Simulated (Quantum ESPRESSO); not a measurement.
# Angle-resolved view of bilayer T-TiS2, part 2 of 10

Aim: the bands that angle-resolved photoemission would see on bilayer T-TiS2, and the vacuum level.

Quantum ESPRESSO 7.5; DFT, PBE, plane waves, ultrasoft GBRV pseudopotentials, scalar-relativistic.

So far. Step 2 (The crystal that the slab is cut from: self-consistent …): The run ends at a pressure of 0.41 GPa, with forces up to 0.15 eV/Å.

The database entry behind the starting cell is an old determination (1949), so it need not match the best structure at ambient conditions.

### Step 3. The crystal that the slab is cut from: levels for the DOS

The levels for the density of states are solved on the fixed potential, without another SCF cycle.

Input file nscf.in:

```
&control
  calculation = 'nscf'
  prefix = 'pes'
  outdir = './tmp'
  pseudo_dir = './pp'
  verbosity = 'high'
/
&system
  ibrav = 0
  nat = 3
  ntyp = 2
  ecutwfc = 40.0
  ecutrho = 200.0
  occupations = 'smearing'
  nbnd = 24
  smearing = 'fd'
  degauss = 0.00147
/
&electrons
  conv_thr = 1.8e-08
  mixing_beta = 0.5
  electron_maxstep = 120
  diago_full_acc = .true.
/
ATOMIC_SPECIES
Ti 47.8670 ti_pbe_v1.4.uspp.F.UPF
S 32.0600 s_pbe_v1.4.uspp.F.UPF
CELL_PARAMETERS angstrom
 3.412000000 0.000000000 0.000000000
 -1.706000000 2.954878678 0.000000000
 0.000000000 0.000000000 5.695000000
ATOMIC_POSITIONS crystal
Ti 0.000000000 0.000000000 0.000000000
S 0.666666667 0.333333333 0.750000000
S 0.333333333 0.666666667 0.250000000
K_POINTS automatic
12 12 6 0 0 0
```

Launch:

```
OMP_NUM_THREADS=1 mpirun -n 4 pw.x -nk 4 -in nscf.in > nscf.out
```

The program printed:

```text
[banner, memory and clock lines left out]
Program PWSCF v.7.5 starts

          URL

     Atomic positions and unit cell read from directory:
     ./tmp/pes.save/

     Message from routine setup:
     using ibrav=0 with symmetry is DISCOURAGED, use correct ibrav instead

     G-vector sticks info

     bravais-lattice index     =            0
     lattice parameter (alat)  =       6.4477  a.u.
     unit-cell volume          =     387.4708 (a.u.)^3
     number of atoms/cell      =            3
     number of atomic types    =            2
     number of electrons       =        24.00
     number of Kohn-Sham states=           24
     kinetic-energy cutoff     =      40.0000  Ry
     charge density cutoff     =     200.0000  Ry
     Exchange-correlation=  SLA  PW   PBX  PBC
                           (   1   4   3   4   0   0   0)

     celldm(1)=   6.447746  celldm(2)=   0.000000  celldm(3)=   0.000000
     celldm(4)=   0.000000  celldm(5)=   0.000000  celldm(6)=   0.000000

     crystal axes: (cart. coord. in units of alat)
               a(1) = (   1.000000   0.000000   0.000000 )
               a(2) = (  -0.500000   0.866025   0.000000 )
               a(3) = (   0.000000   0.000000   1.669109 )

     reciprocal axes: (cart. coord. in units 2 pi/alat)
               b(1) = (  1.000000  0.577350 -0.000000 )
               b(2) = (  0.000000  1.154701  0.000000 )
               b(3) = (  0.000000 -0.000000  0.599122 )

     PseudoPot. # 1 for Ti read from file:
     ./pp/ti_pbe_v1.4.uspp.F.UPF
     Pseudo is Ultrasoft + core correction, Zval = 12.0
     Generated by new atomic code, or converted to UPF format
     Using radial grid of  851 points,  6 beta functions with:
                l(1) =   0
                l(2) =   0
                l(3) =   1
                l(4) =   1
                l(5) =   2
                l(6) =   2
     Q(r) pseudized with  6 coefficients,  rinner =    1.000   1.000   1.000
                                                       1.000   1.000

     PseudoPot. # 2 for S  read from file:
     ./pp/s_pbe_v1.4.uspp.F.UPF
     Pseudo is Ultrasoft + core correction, Zval =  6.0
     Generated by new atomic code, or converted to UPF format
     Using radial grid of  907 points,  6 beta functions with:
                l(1) =   0
                l(2) =   0
                l(3) =   1
                l(4) =   1
                l(5) =   2
                l(6) =   2
     Q(r) pseudized with  8 coefficients,  rinner =    1.300   1.300   1.300
                                                       1.300   1.300

     atomic species   valence    mass     pseudopotential
     Ti               12.00    47.86700     Ti( 1.00)
     S                 6.00    32.06000     S ( 1.00)

     12 Sym. Ops., with inversion, found

                                    s                        frac. trans.

      isym =  1     identity

 cryst.   s( 1) = (     1          0          0      )
                  (     0          1          0      )
                  (     0          0          1      )

 cart.    s( 1) = (  1.0000000  0.0000000  0.0000000 )
                  (  0.0000000  1.0000000  0.0000000 )
                  (  0.0000000  0.0000000  1.0000000 )

      isym =  2     180 deg rotation - cart. axis [1,0,0]

 cryst.   s( 2) = (     1          0          0      )
                  (    -1         -1          0      )
                  (     0          0         -1      )

 cart.    s( 2) = (  1.0000000  0.0000000  0.0000000 )
                  (  0.0000000 -1.0000000  0.0000000 )
                  (  0.0000000  0.0000000 -1.0000000 )

      isym =  3     120 deg rotation - cryst. axis [0,0,1]

 cryst.   s( 3) = (     0          1          0      )
                  (    -1         -1          0      )
                  (     0          0          1      )

 cart.    s( 3) = ( -0.5000000 -0.8660254  0.0000000 )
                  (  0.8660254 -0.5000000  0.0000000 )
                  (  0.0000000  0.0000000  1.0000000 )

      isym =  4     120 deg rotation - cryst. axis [0,0,-1]

 cryst.   s( 4) = (    -1         -1          0      )
                  (     1          0          0      )
                  (     0          0          1      )

 cart.    s( 4) = ( -0.5000000  0.8660254  0.0000000 )
                  ( -0.8660254 -0.5000000  0.0000000 )
                  (  0.0000000  0.0000000  1.0000000 )

      isym =  5     180 deg rotation - cryst. axis [0,1,0]

 cryst.   s( 5) = (    -1         -1          0      )
[...]
cart.    s( 5) = ( -0.5000000 -0.8660254  0.0000000 )
[...]
isym =  6     180 deg rotation - cryst. axis [1,1,0]

 cryst.   s( 6) = (     0          1          0      )
[...]
cart.    s( 6) = ( -0.5000000  0.8660254  0.0000000 )
[...]
isym =  7     inversion

 cryst.   s( 7) = (    -1          0          0      )
[...]
cart.    s( 7) = ( -1.0000000  0.0000000  0.0000000 )
[...]
isym =  8     inv. 180 deg rotation - cart. axis [1,0,0]

 cryst.   s( 8) = (    -1          0          0      )
[...]
cart.    s( 8) = ( -1.0000000  0.0000000  0.0000000 )
[...]
isym =  9     inv. 120 deg rotation - cryst. axis [0,0,1]

 cryst.   s( 9) = (     0         -1          0      )
[...]
cart.    s( 9) = (  0.5000000  0.8660254  0.0000000 )
[...]
isym = 10     inv. 120 deg rotation - cryst. axis [0,0,-1]

 cryst.   s(10) = (     1          1          0      )
[...]
cart.    s(10) = (  0.5000000 -0.8660254  0.0000000 )
[...]
isym = 11     inv. 180 deg rotation - cryst. axis [0,1,0]

 cryst.   s(11) = (     1          1          0      )
                  (     0         -1          0      )
                  (     0          0          1      )

 cart.    s(11) = (  0.5000000  0.8660254  0.0000000 )
                  (  0.8660254 -0.5000000  0.0000000 )
                  (  0.0000000  0.0000000  1.0000000 )

      isym = 12     inv. 180 deg rotation - cryst. axis [1,1,0]

 cryst.   s(12) = (     0         -1          0      )
                  (    -1          0          0      )
                  (     0          0          1      )

 cart.    s(12) = (  0.5000000 -0.8660254  0.0000000 )
                  ( -0.8660254 -0.5000000  0.0000000 )
                  (  0.0000000  0.0000000  1.0000000 )

   Cartesian axes

     site n.     atom                  positions (alat units)
         1        Ti     tau(   1) = (   0.0000000   0.0000000   0.0000000  )
[...]
occupation numbers
     1.0000   1.0000   1.0000   1.0000   1.0000   1.0000   1.0000   1.0000
     1.0000   1.0000   0.2905   0.2905   0.0000   0.0000   0.0000   0.0000
     0.0000   0.0000   0.0000   0.0000   0.0000   0.0000   0.0000   0.0000

          k = 0.0000 0.0000 0.1997 (  1648 PWs)   bands (ev):

   -49.8409 -26.0679 -26.0223 -26.0223  -5.6959  -4.6643   3.4260   5.0754
     5.0754   6.0893   7.7467   7.7467   8.2874   8.2874   9.2323  11.4733
    11.4733  14.1969  15.7579  17.3656  17.3656  18.2477  19.3795  19.3795

     occupation numbers
     1.0000   1.0000   1.0000   1.0000   1.0000   1.0000   1.0000   1.0000
[...]
k = 0.0000 0.0000-0.2996 (  1678 PWs)   bands (ev):

[...]
occupation numbers
[...]
k = 0.0000 0.0962 0.0000 (  1681 PWs)   bands (ev):

[...]
occupation numbers
[...]
k = 0.0000 0.0962 0.0999 (  1667 PWs)   bands (ev):

[...]
occupation numbers
[...]
k = 0.0000 0.0962 0.1997 (  1663 PWs)   bands (ev):

[...]
occupation numbers
[...]
k = 0.0000 0.0962-0.2996 (  1660 PWs)   bands (ev):

[...]
occupation numbers
[...]
k = 0.0000 0.1925 0.0000 (  1669 PWs)   bands (ev):

[...]
occupation numbers
[...]
k = 0.0000 0.1925 0.0999 (  1664 PWs)   bands (ev):

[...]
occupation numbers
[...]
k = 0.0000 0.1925 0.1997 (  1665 PWs)   bands (ev):

[...]
occupation numbers
[...]
k = 0.0000 0.1925-0.2996 (  1664 PWs)   bands (ev):

[...]
occupation numbers
[...]
k = 0.0000 0.2887 0.0000 (  1661 PWs)   bands (ev):

[...]
occupation numbers
[...]
k = 0.0000 0.2887 0.0999 (  1670 PWs)   bands (ev):

[...]
occupation numbers
[...]
k = 0.0000 0.2887 0.1997 (  1670 PWs)   bands (ev):

[...]
occupation numbers
[...]
k = 0.0000 0.2887-0.2996 (  1656 PWs)   bands (ev):

[...]
occupation numbers
[...]
k = 0.0000 0.3849 0.0000 (  1653 PWs)   bands (ev):

[...]
k = 0.0000 0.3849 0.0999 (  1658 PWs)   bands (ev):

[...]
k = 0.0000 0.3849 0.1997 (  1658 PWs)   bands (ev):

[...]
k = 0.0000 0.3849-0.2996 (  1664 PWs)   bands (ev):

[...]
k = 0.0000 0.4811 0.0000 (  1640 PWs)   bands (ev):

[...]
k = 0.0000 0.4811-0.2996 (  1660 PWs)   bands (ev):

[...]
k = 0.0000-0.5774 0.0000 (  1638 PWs)   bands (ev):

[...]
k = 0.0000-0.5774 0.0999 (  1632 PWs)   bands (ev):

[...]
k = 0.0000-0.5774 0.1997 (  1652 PWs)   bands (ev):

[...]
k = 0.0000-0.5774-0.2996 (  1652 PWs)   bands (ev):

[...]
k = 0.0833 0.1443-0.2996 (  1664 PWs)   bands (ev):

[...]
k = 0.0833 0.2406-0.2996 (  1666 PWs)   bands (ev):

[...]
k = 0.0833 0.3368-0.2996 (  1664 PWs)   bands (ev):

[...]
k = 0.0833 0.4330-0.2996 (  1660 PWs)   bands (ev):

[...]
k = 0.0833 0.5292-0.2996 (  1652 PWs)   bands (ev):

[...]
k = 0.1667 0.2887-0.2996 (  1654 PWs)   bands (ev):

[...]
k = 0.1667 0.3849-0.2996 (  1658 PWs)   bands (ev):

[...]
k = 0.1667 0.4811-0.2996 (  1652 PWs)   bands (ev):

[...]
k = 0.1667 0.5774-0.2996 (  1642 PWs)   bands (ev):

[...]
k = 0.2500 0.4330 0.0999 (  1638 PWs)   bands (ev):

[...]
k = 0.2500 0.4330 0.1997 (  1645 PWs)   bands (ev):

[...]
k = 0.2500 0.4330-0.2996 (  1642 PWs)   bands (ev):

[...]
k = 0.2500 0.5292 0.0000 (  1651 PWs)   bands (ev):

[...]
k = 0.2500 0.5292 0.0999 (  1645 PWs)   bands (ev):

[...]
k = 0.2500 0.5292 0.1997 (  1654 PWs)   bands (ev):

[...]
k = 0.3333 0.5774 0.0000 (  1668 PWs)   bands (ev):

[...]
k = 0.3333 0.5774 0.0999 (  1653 PWs)   bands (ev):

[...]
k = 0.3333 0.5774 0.1997 (  1650 PWs)   bands (ev):

[...]
k = 0.0000 0.1925-0.0999 (  1664 PWs)   bands (ev):

[...]
k = 0.0000 0.1925-0.1997 (  1665 PWs)   bands (ev):

[...]
k = 0.0000 0.2887-0.0999 (  1670 PWs)   bands (ev):

[...]
k = 0.0000 0.2887-0.1997 (  1670 PWs)   bands (ev):

[...]
k = 0.0000 0.3849-0.0999 (  1658 PWs)   bands (ev):

[...]
k = 0.0000 0.3849-0.1997 (  1658 PWs)   bands (ev):

[...]
k = 0.0000 0.4811-0.0999 (  1649 PWs)   bands (ev):

[...]
k = 0.0000 0.4811-0.1997 (  1651 PWs)   bands (ev):

[...]
k =-0.0833 0.2406-0.0999 (  1667 PWs)   bands (ev):

[...]
k =-0.0833 0.2406-0.1997 (  1660 PWs)   bands (ev):

[...]
k =-0.0833 0.3368-0.0999 (  1661 PWs)   bands (ev):

[...]
k =-0.0833 0.3368-0.1997 (  1666 PWs)   bands (ev):

[...]
k =-0.0833 0.4330-0.0999 (  1645 PWs)   bands (ev):

[...]
k =-0.0833 0.4330-0.1997 (  1652 PWs)   bands (ev):

[...]
k =-0.0833 0.5292-0.0999 (  1644 PWs)   bands (ev):

[...]
occupation numbers
[...]
k =-0.0833 0.5292-0.1997 (  1651 PWs)   bands (ev):

[...]
occupation numbers
[...]
k =-0.1667 0.3849-0.0999 (  1655 PWs)   bands (ev):

[...]
occupation numbers
[...]
k =-0.1667 0.3849-0.1997 (  1654 PWs)   bands (ev):

[...]
occupation numbers
[...]
k =-0.1667 0.4811-0.0999 (  1651 PWs)   bands (ev):

[...]
occupation numbers
[...]
k =-0.1667 0.4811-0.1997 (  1646 PWs)   bands (ev):

[...]
occupation numbers
[...]
k =-0.2500 0.5292-0.0999 (  1645 PWs)   bands (ev):

[...]
occupation numbers
[...]
1.0000   1.0000   1.0000   1.0000   0.0000   0.0000   0.0000   0.0000
     0.0000   0.0000   0.0000   0.0000   0.0000   0.0000   0.0000   0.0000

          k =-0.2500 0.5292-0.1997 (  1654 PWs)   bands (ev):

   -49.8280 -26.1264 -26.0895 -26.0402  -4.1252  -4.0713   3.1945   3.5053
     4.3258   4.9571   5.5347   5.6493   8.8633   9.2611   9.4790  10.9447
    11.6250  15.0429  16.0669  16.4633  17.3314  18.1334  19.1313  20.0142

     occupation numbers
     1.0000   1.0000   1.0000   1.0000   1.0000   1.0000   1.0000   1.0000
     1.0000   1.0000   1.0000   1.0000   0.0000   0.0000   0.0000   0.0000
     0.0000   0.0000   0.0000   0.0000   0.0000   0.0000   0.0000   0.0000

     the Fermi energy is     7.8166 ev
     (compare with:     7.8162 eV, computed in scf)

     XML data file, pseudopotentials, collected wavefunctions

                                        0.00s GPU  (    1348 calls)
```

Run time: 13 s. Hardware: 4 MPI ranks of Intel Xeon Platinum 8259CL at 2.50GHz (Skylake/Cascade Lake), shared host; 51 s of CPU time.

Numbers from this step:

* Fermi energy: 7.817 eV

(Part 2 of 10 ends here.)

[Logs are printed without paths, hosts, clocks, repeated set-up lines and the standing remarks that a program may print on its own settings, such as how far it seeks lower states.]

[Hosts, paths, dates, database ids (printed as entryN), source tags and the programs' standing remarks are cut or masked in the printed files.]

[Maps of the electrostatic potential energy from the unnamed code leave out the sawtooth potential of an applied field or a dipole correction, so their vacuum need not be flat; work functions include it.]
